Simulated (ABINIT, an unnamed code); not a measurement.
## Sr2GaSbO6 (Fm-3m): G0W0 with ABINIT, start to end

Wanted: ground state, empty states, screening and self-energy for Sr2GaSbO6 (Fm-3m).

Main program and level: ABINIT 10.8.3; LDA and many-body steps on it, plane waves.

## 1. The structure

The structure is cubic, space group Fm-3m (No. 225). Conventional cell: a = 7.977 Å, b = 7.977 Å, c = 7.977 Å, α = 90.00°, β = 90.00°, γ = 90.00°. Nearest to Sr lie 12 O at 2.82 Å. Nearest to Ga lie 6 O at 2.00 Å. Nearest to Sb lie 6 O at 1.99 Å. Nearest to O lie 1 Sb at 1.99 Å and 1 Ga at 2.00 Å and 4 Sr at 2.82 Å. Farther neighbours and most contacts between anions are not listed.

The cell and positions are those that the Materials Project relaxed with its own functionals (PBE, PBE+U or r2SCAN), kept fixed. Spin-orbit coupling is left out unless a step names it.

## 2. Ground state

This step: ABINIT 10.8.3; DFT, LDA, plane waves, norm-conserving pseudopotentials.

The ground-state density comes first.

run.abi

```
acell 3*1.0 Angstrom
rprim 
  -0.000000000000 3.988719000000 3.988719000000
  3.988719000000 0.000000000000 3.988719000000
  3.988719000000 3.988719000000 0.000000000000
ntypat 4
znucl 38 31 51 8
natom 10
typat 1 1 2 3 4 4 4 4 4 4
xred 
  0.250000000000 0.250000000000 0.250000000000
  0.750000000000 0.750000000000 0.750000000000
  0.000000000000 0.000000000000 0.000000000000
  0.500000000000 0.500000000000 0.500000000000
  0.749888000000 0.250112000000 0.749888000000
  0.250112000000 0.250112000000 0.749888000000
  0.749888000000 0.749888000000 0.250112000000
  0.749888000000 0.250112000000 0.250112000000
  0.250112000000 0.749888000000 0.250112000000
  0.250112000000 0.749888000000 0.749888000000
pp_dirpath "pseudos"
pseudos "Sr.upf, Ga.upf, Sb.upf, O.upf"
ecut 45
ngkpt 4 4 4
nshiftk 1
shiftk 0 0 0
kptopt 1
chksymbreak 0
nband 59
occopt 1
tolvrs 1e-10
nstep 60
prtwf 0
optforces 0
optstress 0
indata_prefix "in"
outdata_prefix "out"
tmpdata_prefix "tmp"
```

On the command line:

```bash
$ OMP_NUM_THREADS=1 mpirun -n 4 abinit run.abi > log
```

Numbers of over 12 decimals in the logs are rounded to 6 here.

The log of the run:

```text
.Version 10.8.3 of ABINIT. v10.8.2 released Aug 2026.

 Symmetries : space group Fm -3 m (#225); Bravais cF (face-center cubic)
================================================================================
 Values of the parameters that define the memory need of the present run
     intxc =       0    ionmov =       0      iscf =       7    lmnmax =       6
     lnmax =       6     mgfft =      72  mpssoang =       3    mqgrid =    3001
     natom =      10  nloc_mem =       1    nspden =       1   nspinor =       1
    nsppol =       1      nsym =      48    n1xccc =    2501    ntypat =       4
    occopt =       1   xclevel =       1
-    mband =          59        mffmem =           1         mkmem =           2
       mpw =       12392          nfft =      373248          nkpt =           8
================================================================================
  Rough estimation (10% accuracy) of disk space for files :
================================================================================

--------------------------------------------------------------------------------
------------- Echo of variables that govern the present computation ------------
--------------------------------------------------------------------------------
 -outvars: echo values of preprocessed input variables --------
            acell      1.8897261259E+00  1.8897261259E+00  1.8897261259E+00 Bohr

      chksymbreak           0
             ecut      4.50000000E+01 Hartree
-          fftalg         312

              ixc       -1012
              kpt      0.00000000E+00  0.00000000E+00  0.00000000E+00
                       2.50000000E-01  0.00000000E+00  0.00000000E+00
                       5.00000000E-01  0.00000000E+00  0.00000000E+00
                       2.50000000E-01  2.50000000E-01  0.00000000E+00
                       5.00000000E-01  2.50000000E-01  0.00000000E+00
                      -2.50000000E-01  2.50000000E-01  0.00000000E+00
                       5.00000000E-01  5.00000000E-01  0.00000000E+00
                      -2.50000000E-01  5.00000000E-01  2.50000000E-01
         kptrlatt        4    0    0      0    4    0      0    0    4
          kptrlen      4.26390282E+01
P           mkmem           2
            natom          10
            nband          59
            ngfft          72      72      72
             nkpt           8
            nstep          60
             nsym          48
           ntypat           4
              occ      2.000000  2.000000  2.000000  2.000000  2.000000  2.000000
                       2.000000  2.000000  2.000000  2.000000  2.000000  2.000000
                       2.000000  2.000000  2.000000  2.000000  2.000000  2.000000
                       2.000000  2.000000  2.000000  2.000000  2.000000  2.000000
                       2.000000  2.000000  2.000000  2.000000  2.000000  2.000000
                       2.000000  2.000000  2.000000  2.000000  2.000000  2.000000
                       2.000000  2.000000  2.000000  2.000000  2.000000  2.000000
                       2.000000  2.000000  2.000000  2.000000  2.000000  2.000000
                       2.000000  2.000000  0.000000  0.000000  0.000000  0.000000
                       0.000000  0.000000  0.000000  0.000000  0.000000
        optforces           0
        optstress           0
            prtwf           0
            rprim     -0.0000000000E+00  3.9887190000E+00  3.9887190000E+00
                       3.9887190000E+00  0.0000000000E+00  3.9887190000E+00
                       3.9887190000E+00  3.9887190000E+00  0.0000000000E+00
          spgroup         225

           tolvrs      1.00000000E-10

             xred      2.5000000000E-01  2.5000000000E-01  2.5000000000E-01
                       7.5000000000E-01  7.5000000000E-01  7.5000000000E-01
[...]
znucl       38.00000   31.00000   51.00000    8.00000

================================================================================

 chkinp: Checking input parameters for consistency.

================================================================================
== DATASET  1 ==================================================================
-   mpi_nproc: 4, omp_nthreads: 1 (-1 if OMP is not activated)

--- !DatasetInfo
iteration_state: {dtset: 1, }
dimensions: {natom: 10, nkpt: 8, mband: 59, nsppol: 1, nspinor: 1, nspden: 1, mpw: 12392, }
cutoff_energies: {ecut:  45.0, pawecutdg:  -1.0, }
electrons: {nelect:   1.00000000E+02, charge:   0.00000000E+00, occopt:   1.00000000E+00, tsmear:   1.00000000E-02, }

 Real(R)+Recip(G) space primitive vectors, cartesian coordinates (Bohr,Bohr^-1):
 R(1)=  0.0000000  7.5375865  7.5375865  G(1)= -0.0663342  0.0663342  0.0663342
 R(2)=  7.5375865  0.0000000  7.5375865  G(2)=  0.0663342 -0.0663342  0.0663342
 R(3)=  7.5375865  7.5375865  0.0000000  G(3)=  0.0663342  0.0663342 -0.0663342
 Unit cell volume ucvol=  8.5649912E+02 bohr^3
 Angles (23,13,12)=  6.00000000E+01  6.00000000E+01  6.00000000E+01 degrees

 getcut: wavevector=  0.0000  0.0000  0.0000  ngfft=  72  72  72
         ecut(hartree)=     45.000   => boxcut(ratio)=   2.23673

 getcut : COMMENT -
  Note that boxcut > 2.2 ; recall that boxcut=Gcut(box)/Gcut(sphere) = 2
  is sufficient for exact treatment of convolution.
  Such a large boxcut is a waste : you could raise ecut
[...]
--------------------------------------------------------------------------------

_setup2: Arith. and geom. avg. npw (full set) are   12344.859   12344.820

================================================================================

--- !BeginCycle
iteration_state: {dtset: 1, }
solver: {iscf: 7, nstep: 60, nline: 4, wfoptalg: 0, }
tolerances: {tolvrs: 1.00E-10, }

     iter   Etot(hartree)      deltaE(h)  residm     vres2
 ETOT  1  -659.71394319579    -6.597E+02 3.897E-01 5.054E+04
 ETOT  2  -659.35088710977     3.631E-01 1.222E-01 1.140E+05
 ETOT  3  -667.99133326882    -8.640E+00 8.004E-02 1.189E+04
 ETOT  4  -668.33378229283    -3.424E-01 2.858E-02 8.041E+03
 ETOT  5  -668.66653083894    -3.327E-01 1.163E-02 2.435E+03
 ETOT  6  -668.74877058058    -8.224E-02 1.092E-02 1.013E+03
 ETOT  7  -668.80463660993    -5.587E-02 4.741E-03 5.520E+01
 ETOT  8  -668.80440468152     2.319E-04 7.962E-03 5.258E+01
 ETOT  9  -668.80733561151    -2.931E-03 1.510E-03 4.157E+00
 ETOT 10  -668.80754223043    -2.066E-04 3.176E-03 5.599E-03
 ETOT 11  -668.80754333097    -1.101E-06 4.137E-03 1.313E-03
 ETOT 12  -668.80754338604    -5.507E-08 1.231E-02 3.198E-05
 ETOT 13  -668.80754339211    -6.068E-09 3.889E-03 1.713E-06
 ETOT 14  -668.80754339229    -1.780E-10 1.546E-03 6.956E-09
 ETOT 15  -668.80754339238    -8.765E-11 2.688E-04 8.764E-10
 ETOT 16  -668.80754339238    -2.274E-13 1.981E-04 1.671E-11

 At SCF step   16       vres2   =  1.67E-11 < tolvrs=  1.00E-10 =>converged.

--- !ResultsGS
iteration_state: {dtset: 1, }
comment   : Summary of ground state results
lattice_vectors:
- [ -0.0000000,   7.5375865,   7.5375865, ]
- [  7.5375865,   0.0000000,   7.5375865, ]
- [  7.5375865,   7.5375865,   0.0000000, ]
lattice_lengths: [  10.65976,   10.65976,   10.65976, ]
lattice_angles: [ 60.000,  60.000,  60.000, ] # degrees, (23, 13, 12)
lattice_volume:   8.5649912E+02
convergence: {deltae: -2.274E-13, res2:  1.671E-11, residm:  1.981E-04, diffor:  0.000E+00, }
etotal    :  -6.68807543E+02
entropy   :   0.00000000E+00
fermie    :   2.37422141E-01
cartesian_stress_tensor: null
pressure_GPa: null
xred      :
- [  2.5000E-01,   2.5000E-01,   2.5000E-01, Sr]
- [  7.5000E-01,   7.5000E-01,   7.5000E-01, Sr]
- [  0.0000E+00,   0.0000E+00,   0.0000E+00, Ga]
- [  5.0000E-01,   5.0000E-01,   5.0000E-01, Sb]
- [  7.4989E-01,   2.5011E-01,   7.4989E-01,  O]
- [  2.5011E-01,   2.5011E-01,   7.4989E-01,  O]
- [  7.4989E-01,   7.4989E-01,   2.5011E-01,  O]
- [  7.4989E-01,   2.5011E-01,   2.5011E-01,  O]
- [  2.5011E-01,   7.4989E-01,   2.5011E-01,  O]
- [  2.5011E-01,   7.4989E-01,   7.4989E-01,  O]
cartesian_forces: null
force_length_stats: {min: null, max: null, mean: null, }

 Integrated electronic density in atomic spheres:
 ------------------------------------------------
 Atom  Sphere_radius  Integrated_density
[...]
================================================================================

 ----iterations are completed or convergence reached----

 Mean square residual over all n,k,spin=   28.656E-07; max=  19.809E-05
 reduced coordinates (array xred) for   10 atoms
[...]
0.749888000000      0.749888000000      0.250112000000
       0.749888000000      0.250112000000      0.250112000000
       0.250112000000      0.749888000000      0.250112000000
       0.250112000000      0.749888000000      0.749888000000
 rms dE/dt=  0.0000E+00; max dE/dt=  0.0000E+00; dE/dt below (all hartree)
    1       0.000000000000      0.000000000000      0.000000000000
    2       0.000000000000      0.000000000000      0.000000000000
    3       0.000000000000      0.000000000000      0.000000000000
    4       0.000000000000      0.000000000000      0.000000000000
    5       0.000000000000      0.000000000000      0.000000000000
    6       0.000000000000      0.000000000000      0.000000000000
    7       0.000000000000      0.000000000000      0.000000000000
    8       0.000000000000      0.000000000000      0.000000000000
    9       0.000000000000      0.000000000000      0.000000000000
   10       0.000000000000      0.000000000000      0.000000000000

 cartesian coordinates (angstrom) at end:
[...]
6      3.988719     3.988719     1.995253
    7      3.988719     3.988719     5.982185
    8      1.995253     3.988719     3.988719
    9      3.988719     1.995253     3.988719
   10      5.982185     3.988719     3.988719
 length scales=  1.889726125908  1.889726125908  1.889726125908 bohr
              =  1.000000000000  1.000000000000  1.000000000000 angstroms
 prteigrs : about to open file out_EIG
 Fermi (or HOMO) energy (hartree) =   0.23742   Average Vxc (hartree)=  -0.43743
 Eigenvalues (hartree) for nkpt=   8  k points:
 kpt#   1, nband= 59, wtk=  0.01563, kpt=  0.0000  0.0000  0.0000 (reduced coord)
  -5.02842   -4.95913   -3.30580   -3.30580   -3.30580   -3.16377   -3.16377   -3.16377
  -0.96045   -0.95865   -0.81544   -0.81544   -0.80782   -0.80782   -0.80782   -0.43799
  -0.37224   -0.37224   -0.37224   -0.34931   -0.34931   -0.30782   -0.30782   -0.30782
  -0.29989   -0.29989   -0.29989   -0.25083   -0.25083   -0.25083   -0.23587   -0.23587
  -0.12936    0.03733    0.03733    0.03733    0.13828    0.13828    0.13828    0.19554
   0.19554    0.19586    0.19586    0.19586    0.20738    0.20738    0.20738    0.23742
   0.23742    0.23742    0.25798    0.43072    0.43072    0.44005    0.44005    0.44005
   0.45709    0.50585    0.50585
 prteigrs : prtvol=0 or 1, do not print more k-points.

--- !EnergyTerms
iteration_state     : {dtset: 1, }
comment             : Components of total free energy in Hartree
kinetic             :  2.92406395664796E+02
hartree             :  2.38674076725751E+02
xc                  : -1.01458276505799E+02
Ewald energy        : -3.62114468766798E+02
psp_core            :  1.30914343730043E+01
local_psp           : -6.73023933463246E+02
non_local_psp       : -7.63827714200848E+01
total_energy        : -6.68807543392377E+02
total_energy_eV     : -1.81991803874757E+04
band_energy         : -7.63642047400950E+01

== END DATASET(S) ==============================================================
================================================================================

 -outvars: echo values of variables after computation  --------
           etotal     -6.6880754339E+02
            nband          59
             nkpt           8
          spgroup         225
 [... the other variables as echoed above ...]

 Calculation completed.
```

Wall time 4.7 min (4 MPI ranks of Arm Neoverse N1, shared host); peak memory 0.69 GiB.

This step gave:

* total energy: -18199.1804 eV
* gap: 0.5595 eV
* k of the valence top: 0, 0, 0
* k of the conduction bottom: 0, 0, 0
* least direct gap: 0.5595 eV

The gap is direct, at Γ.

(Continued in part 2 of 3.)

[Paths, hosts, dates, memory and timing lines, banners, echoed tables and standing remarks are left out of the program output.]

[Logs are printed without paths, hosts, clocks, repeated set-up lines and the standing remarks that a program may print on its own settings, such as how far it seeks lower states.]

[Runs of the session that timed out or met a known fault of the program may be left out.]

[Hosts, paths, dates, database ids (printed as entryN), source tags and the programs' standing remarks are cut or masked in the printed files.]

[G0W0 gaps are taken among the corrected bands and points alone; a level outside them can change the order at an edge.]

[Where the unnamed code stands beside ABINIT at settings called matched, ABINIT's density can come from a denser mesh and the files from another edition; pairs whose starting gaps differed by over 0.03 eV were left out, so agreement reads better than it is.]
